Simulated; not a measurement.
Entries from a set of simulations; values are calculated unless marked as measured.

### Rock-salt MnS, displaced supercell (64 atoms) in motion

The cell holds 64 atoms: 32 Mn and 32 S. Its edges and angles: a = 10.314 Å, b = 10.314 Å, c = 10.418 Å, α = 90.0°, β = 90.0°, γ = 90.0°. It derives from MnS (rock-salt), repeated 2×2×2. rock-salt MnS (a = 5.209 A), 2 x 2 x 2 conventional cells, biaxial (x, y) strain -1 %; every coordinate displaced by a Gaussian of 0.03 A.

```
method                                                       : Kohn-Sham DFT, LDA, PAW (set soft_2), plane waves
program                                                      : unnamed code
settings of one run                                          : cutoff 420 eV, 1×1×1 k-mesh, Fermi-Dirac occupations, smearing width 0.025 eV, collinear spin, threads 4, repeats 1×1×1, starting moments on Mn, summing to -9 μB
cost                                                         : 3 runs, 33 min in all on 4 threads of Arm Neoverse V2, shared host (the runs of this entry)
notes                                                        : The database entry behind the starting cell differs from later determinations by our own check (an axis about 0.2 % short against later determinations). The run is spin-polarised, with a total moment of -9.81 μB a cell (absolute 134.00). One k-point samples the zone, so gaps and level spacings can miss the band edges. The run spans 0.10 ps, too short for its means to be equilibrium values. The pressure of -12 GPa is that of one thermal frame at a volume set beforehand, without the kinetic term. Without a Hubbard term or exact exchange, open shells on Mn are likely too delocalised. [rest of the remark cut]
mean temperature, second half                                : 191.8 K
temperature swing, second half                               : 16.22 K
slope of the conserved energy against time, by least squares : 0.1225 meV/atom/ps
free energy per atom                                         : -2355.6351 eV/atom
density                                                      : 4.171 g/cm³
pressure                                                     : -11.52 GPa
r.m.s. force component                                       : 0.2712 eV/Å
wall time of the 3 DFT runs                                  : 33 min
```

Over the second half of 96 fs the temperature averages 192 K, rising from about 168 to 209 K (means over the first and last quarter of that half). The conserved energy stays within 0.029 meV/atom, peak to peak. The mean temperature of 192 K lies well off the 400 K of the input: without a thermostat, part of the starting kinetic energy flows into potential energy (about half from a start near a minimum).

[Logs are printed without paths, hosts, clocks, repeated set-up lines and the standing remarks that a program may print on its own settings, such as how far it seeks lower states.]

[Hosts, paths, dates, database ids (printed as entryN), source tags and the programs' standing remarks are cut or masked in the printed files.]
